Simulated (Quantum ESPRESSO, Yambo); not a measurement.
# Quasiparticle gap of MoSe2 (P6_3/mmc) in Yambo, part 2 of 3

Aim: the G0W0 gap of MoSe2 (P6_3/mmc) on PBE, step by step.

Quantum ESPRESSO 7.5 and Yambo 5.3.0; PBE and many-body steps on it, plane waves. Known limits of the many-body steps: not at the basis limit; no spin-orbit coupling; coarse k mesh.

So far. Step 2 (Ground state): The gap is indirect, with the least direct gap 0.60 eV higher. Step 3 (Bands along the symmetry lines): The gap is 0.843 eV, as in the run before at this level.

The database entry behind the starting cell has ideal inner coordinates that were not refined, so it need not match the best structure at ambient conditions.

### 4. Empty states on the mesh, 3×3×1 mesh, 158 bands

Level of this step: DFT, PBE, plane waves, norm-conserving pseudopotentials (Quantum ESPRESSO).

The sums over transitions need many empty states on a uniform mesh; this step solves for them.

File pw.in:

```
&control
  calculation = 'nscf'
  prefix = 'x'
  outdir = 'o'
  pseudo_dir = 'pseudo'
/
&system
  ibrav = 0
  nat = 6
  ntyp = 2
  ecutwfc = 104.0
  nbnd = 158
  force_symmorphic = .true.
/
&electrons
  conv_thr = 1e-9
  electron_maxstep = 80
  diago_full_acc = .true.
  diago_thr_init = 5e-6
/
ATOMIC_SPECIES
  Mo 95.95 Mo.upf
  Se 78.971 Se.upf
CELL_PARAMETERS angstrom
  3.2880000000 0.0000000000 0.0000000000
  -1.6440000000 2.8474915276 0.0000000000
  0.0000000000 0.0000000000 12.9000000000
ATOMIC_POSITIONS crystal
  Mo 0.3333333333 0.6666666667 0.2500000000
  Mo 0.6666666667 0.3333333333 0.7500000000
  Se 0.3333333333 0.6666666667 0.6202353616
  Se 0.6666666667 0.3333333333 0.1202353616
  Se 0.3333333333 0.6666666667 0.8797646383
  Se 0.6666666667 0.3333333333 0.3797646384
K_POINTS automatic
  3 3 1 0 0 0
```

On the command line:

```
> OMP_NUM_THREADS=1 mpirun -n 8 pw.x -nk 4 -in pw.in > pw.out
```

The log of the run:

```text
[banner, memory and clock lines left out]
Program PWSCF v.7.5 starts

     Atomic positions and unit cell read from directory:
     o/x.save/

     Message from routine setup:
     using ibrav=0 with symmetry is DISCOURAGED, use correct ibrav instead

     Message from routine divide_et_impera:
     suboptimal parallelization: some nodes have no k-points

     bravais-lattice index     =            0
     lattice parameter (alat)  =       6.2134  a.u.
     unit-cell volume          =     815.0431 (a.u.)^3
     number of atoms/cell      =            6
     number of atomic types    =            2
     number of electrons       =       124.00
     number of Kohn-Sham states=          158
     kinetic-energy cutoff     =     104.0000  Ry
     charge density cutoff     =     416.0000  Ry
     Exchange-correlation= PBE
                           (   1   4   3   4   0   0   0)

     celldm(1)=   6.213419  celldm(2)=   0.000000  celldm(3)=   0.000000
     celldm(4)=   0.000000  celldm(5)=   0.000000  celldm(6)=   0.000000

     crystal axes: (cart. coord. in units of alat)
               a(1) = (   1.000000   0.000000   0.000000 )
               a(2) = (  -0.500000   0.866025   0.000000 )
               a(3) = (   0.000000   0.000000   3.923358 )

     reciprocal axes: (cart. coord. in units 2 pi/alat)
               b(1) = (  1.000000  0.577350 -0.000000 )
               b(2) = (  0.000000  1.154701  0.000000 )
               b(3) = (  0.000000 -0.000000  0.254884 )
     Pseudo is Norm-conserving + core correction, Zval = 14.0
     Generated using ONCVPSP code by D. R. Hamann
     Using radial grid of 1640 points,  6 beta functions with:
     Pseudo is Norm-conserving + core correction, Zval = 24.0
     Generated using ONCVPSP code by D. R. Hamann
     Using radial grid of 1214 points,  6 beta functions with:
     Mo               14.00    95.95000     Mo( 1.00)
     Se               24.00    78.97100     Se( 1.00)

     12 Sym. Ops., with inversion, found

   Cartesian axes

     site n.     atom                  positions (alat units)
         1        Mo     tau(   1) = (  -0.0000000   0.5773503   0.9808394  )
         2        Mo     tau(   2) = (   0.5000000   0.2886751   2.9425182  )
         3        Se     tau(   3) = (  -0.0000000   0.5773503   2.4334052  )
         4        Se     tau(   4) = (   0.5000000   0.2886751   0.4717263  )
         5        Se     tau(   5) = (  -0.0000000   0.5773503   3.4516313  )
         6        Se     tau(   6) = (   0.5000000   0.2886751   1.4899525  )

     number of k points=     3
                       cart. coord. in units 2pi/alat
        k(    1) = (   0.0000000   0.0000000   0.0000000), wk =   0.2222222
        k(    2) = (   0.0000000   0.3849002   0.0000000), wk =   1.3333333
        k(    3) = (   0.3333333   0.5773503   0.0000000), wk =   0.4444444

     Dense  grid:   116841 G-vectors     FFT dimensions: (  45,  45, 160)

     The potential is recalculated from file :
     o/x.save/charge-density

     Starting wfcs are   72 randomized atomic wfcs +   86 random wfcs

     Band Structure Calculation

     End of band structure calculation

          k = 0.0000 0.0000 0.0000 ( 14581 PWs)   bands (ev):

  -194.5484-194.5484-194.5484-194.5484-134.0470-134.0470-134.0470-134.0470
  -134.0470-134.0470-134.0470-134.0470-133.9988-133.9988-133.9988-133.9988
   -47.6119 -47.6119 -34.2403 -34.2403 -34.2403 -34.2403 -34.2400 -34.2400
   -34.2400 -34.2400 -34.1989 -34.1989 -34.1986 -34.1986 -34.1980 -34.1980
   -34.1977 -34.1977 -34.1836 -34.1832 -34.1815 -34.1812 -21.7761 -21.7760
[...]
[... 8 further rows ...]
[...]
55.3946  55.3947  56.2839  56.3578  56.3578  56.7718

          k = 0.0000 0.3849 0.0000 ( 14586 PWs)   bands (ev):

  -194.5484-194.5484-194.5484-194.5484-134.0470-134.0470-134.0470-134.0470
  -134.0470-134.0470-134.0470-134.0470-133.9988-133.9988-133.9988-133.9988
[...]
[... 8 further rows ...]
[...]
53.9754  54.0751  54.1793  54.9569  55.0367  55.1498

          k = 0.3333 0.5774 0.0000 ( 14634 PWs)   bands (ev):

  -194.5484-194.5484-194.5484-194.5484-134.0470-134.0470-134.0470-134.0470
  -134.0470-134.0470-134.0470-134.0470-133.9988-133.9988-133.9988-133.9988
[...]
20.2462  20.8327  23.2978  23.2978  23.3542  24.3330  24.3330  24.8719
     [... 8 further rows ...]
    49.5867  49.7268  50.3399  50.3399  51.2833  51.2833  51.5557  51.5557
    51.7128  51.8626  51.8627  52.9155  53.7431  53.9632

     highest occupied, lowest unoccupied level (ev):    13.5667   14.7506

     XML data file, pseudopotentials, collected wavefunctions
```

It took 16 s on 8 MPI ranks of Arm Neoverse V2, shared host; peak memory 1.1 GiB; 1.9 min of CPU time.

Numbers from this step:

* gap: 1.184 eV
* k of the valence top: 0, 0, 0
* k of the conduction bottom: 0.3333, 0.3333, 0
* least direct gap: 1.442 eV
* k points computed: 3
* lowest point of the top converged band, above the valence top: 40.40 eV

On this mesh the gap is 1.184 eV. The earlier step found 0.843 eV, so this mesh misses an edge.

### 5. Conversion and set-up

This step: Yambo 5.3.0; conversion and set-up on PBE, plane waves, norm-conserving pseudopotentials.

The states are converted to the many-body program's format and the q mesh is built.

On the command line:

```
> (cd o/x.save; p2y > p2y.log; mv SAVE ../..); yambo > setup.log
```

The log of the run:

```text
 Yambo, version 5.3.0

 [02] CORE Variables Setup
 =========================

  [02.01] Unit cells
  ==================

  Cell kind             :  HCP
  Atoms in the cell     :  Mo  Se
  number of Mo atoms    :  2
  number of Se atoms    :   4

  List of atomic masses
  Mass of Mo    :  95.95000
  Mass of Se    :  78.97100

  List of atomic coordinates    : [cc]
  Mo1       : -0.31067E-09   3.5873       6.0944      order 1
  Mo2       :   3.10671   1.79366  18.28310  order 2
  Se1       : -0.31067E-09   3.5873       15.120      order 3
  Se2       :  3.106710  1.793660  2.931034  order 4
  Se3       : -0.31067E-09   3.5873       21.446      order 5
  Se4       :  3.106710  1.793660  9.257700  order 6

  Alat factors          :   6.21342   5.38098  24.37747 [a.u.]
  Direct lattice volume :  815.0431 [a.u.]
  Direct lattice vectors:  A[ 1 ]  A[ 2 ]  A[ 3 ]
   A[ 1 ]:  1.000000  0.000000  0.000000  [iru]
   6.213419  0.000000  0.000000  [cc]
   A[ 2 ]: -0.500000  1.000000  0.000000  [iru]
  -3.106710  5.380979  0.000000  [cc]
   A[ 3 ]:  0.000000  0.000000  1.000000  [iru]
    0.00000   0.00000  24.37747  [cc]

  Recip. lattice volume :  0.304340 [a.u.]
  Recip. lattice vectors:  B[ 1 ]  B[ 2 ]  B[ 3 ]
   B[ 1 ]:  1.000000  0.500000  0.000000  [iku]
   1.011228  0.583833 -0.000000  [cc]
   B[ 2 ]:  0.000000  1.000000  0.000000  [iku]
   0.000000  1.167666  0.000000  [cc]
   B[ 3 ]:  0.000000  0.000000  1.000000  [iku]
   0.000000 -0.000000  0.257746  [cc]

  [02.02] Symmetries
  ==================

  Inversion symmetry    : yes
  Spatial inversion     : yes
  Inversion index       :   7
  K-space Time-reversal : no
  Magnetic symmetries   : no
  Group table correct   : yes
  Symmetries units      :  [cc]

   [S  1]:   1.0000       0.0000       0.0000     -0.21799E-16   1.0000       0.0000       0.0000       0.0000       1.0000
   [S  2]:   1.0000       0.0000       0.0000     -0.21799E-16  -1.0000       0.0000       0.0000       0.0000      -1.0000
   [S  3]: -0.500000  0.866025  0.000000 -0.866025 -0.500000  0.000000  0.000000  0.000000  1.000000
[...]
[S 11]:  0.500000  0.866025  0.000000  0.866025 -0.500000  0.000000  0.000000  0.000000  1.000000
   [S 12]:  0.500000 -0.866025  0.000000 -0.866025 -0.500000  0.000000  0.000000  0.000000  1.000000

  [02.03] Reciprocal space
  ========================

  nG shells         :   5308
  nG charge         :  116841
  nG WFs            :  17445
  nC WFs            :  14634
  G-vecs. in first 80 shells:  [ Number ]
     1    3    5    7    9   15   27   39   41
    53   55   67   79   81   93   99  111  113
   125  137  149  161  163  169  181  193  205
[...]
799   811   823   835   859   871   877   889
  ...
  Shell energy in first 80 shells:  [ mHa ]
[...]
7473.69      7510.05      7658.74      7763.10      8093.69      8155.41      8180.66      8213.88
  ...

  [02.04] K-grid lattice
  ======================

  Compatible Grid is   : 2D
  Base K vectors       :  K_min[ 1 ]  K_min[ 2 ]  K_min[ 3 ]
  K_min[ 1 ] : -0.83903E-17  0.33333       0.0000     [rlu]
  K_min[ 2 ] :  0.33333     -0.50612E-11   0.0000     [rlu]
  Grid dimensions      :  3  3
  K lattice UC volume  :  0.033816 [a.u.]

  IBZ K-points                                      :  3
  BZ  K-points                                      :   9

  K/Q-points units:
  rlu = crystal or reduced units; cc = cartesian coordinates; iku = interal k-units

  K [1]          [rlu]:  0.000000  0.000000  0.000000
         WF components:  14581
  K [2]          [rlu]:  0.000000  0.333333  0.000000
         WF components:  14586
  K [3]          [rlu]:  0.333333  0.333333  0.000000
         WF components:  14634

  [02.05] Energies & Occupations
  ==============================

  [X] === General ===
  [X] Electronic Temperature                        :  0.000000  0.000000 [eV K]
  [X] Bosonic    Temperature                        :  0.000000  0.000000 [eV K]
  [X] Finite Temperature mode                       : no
  [X] El. density                                   :  0.10267E+25 [cm-3]
  [X] Fermi Level                                   :  13.56666 [eV]

  [X] === Gaps and Widths ===
  [X] Conduction Band Min                           :  1.183936 [eV]
  [X] Valence Band Max                              :  0.000000 [eV]
  [X] Filled Bands                                  :   62
  [X] Empty Bands                                   :   63  158
  [X] Direct Gap                                    :  1.441689 [eV]
  [X] Direct Gap localized at k                     :  3
  [X] Indirect Gap                                  :  1.183936 [eV]
  [X] Indirect Gap between kpts                     :  1  3
  [X] Last valence band width                       :  1.264848 [eV]
  [X] 1st conduction band width                     :  1.309470 [eV]

  E @ K [1]:  [eV]
  -208.1150 -208.1150 -208.1150 -208.1150 -147.6136 -147.6136 -147.6136 -147.6136
[...]
[... 4 further rows ...]
[...]
occ @ K [1]
[...]
[... 4 further rows ...]
[...]
E @ K [2]:  [eV]
[...]
[... 4 further rows ...]
[...]
occ @ K [2]
[...]
[... 4 further rows ...]
[...]
E @ K [3]:  [eV]
[...]
[... 4 further rows ...]
[...]
occ @ K [3]
[...]
[... 4 further rows ...]
   0.000000  0.000000  0.000000  0.000000  0.000000  0.000000  0.000000  0.000000
   0.000000  0.000000  0.000000  0.000000  0.000000  0.000000  0.000000  0.000000

 [03] Transferred momenta grid and indexing
 ==========================================

 IBZ Q-points                                      :  3
 BZ  Q-points                                      :   9

 K/Q-points units:
 rlu = crystal or reduced units; cc = cartesian coordinates; iku = interal k-units

 Q [1]          [rlu]:  0.000000  0.000000  0.000000
 Q [2]          [rlu]: -0.83903E-17  0.33333       0.0000
 Q [3]          [rlu]:  0.333333  0.333333  0.000000

  [03.01] X indexes
  =================

   [03.01.01] Sigma indexes
   ========================

 [06] Game Over & Game summary
```

[end of part 2 of 3]

[Paths, hosts, dates, memory and timing lines, banners, echoed tables and standing remarks are left out of the program output.]

[Logs are printed without paths, hosts, clocks, repeated set-up lines and the standing remarks that a program may print on its own settings, such as how far it seeks lower states.]

[Runs of the session that timed out or met a known fault of the program may be left out.]

[Hosts, paths, dates, database ids (printed as entryN), source tags and the programs' standing remarks are cut or masked in the printed files.]
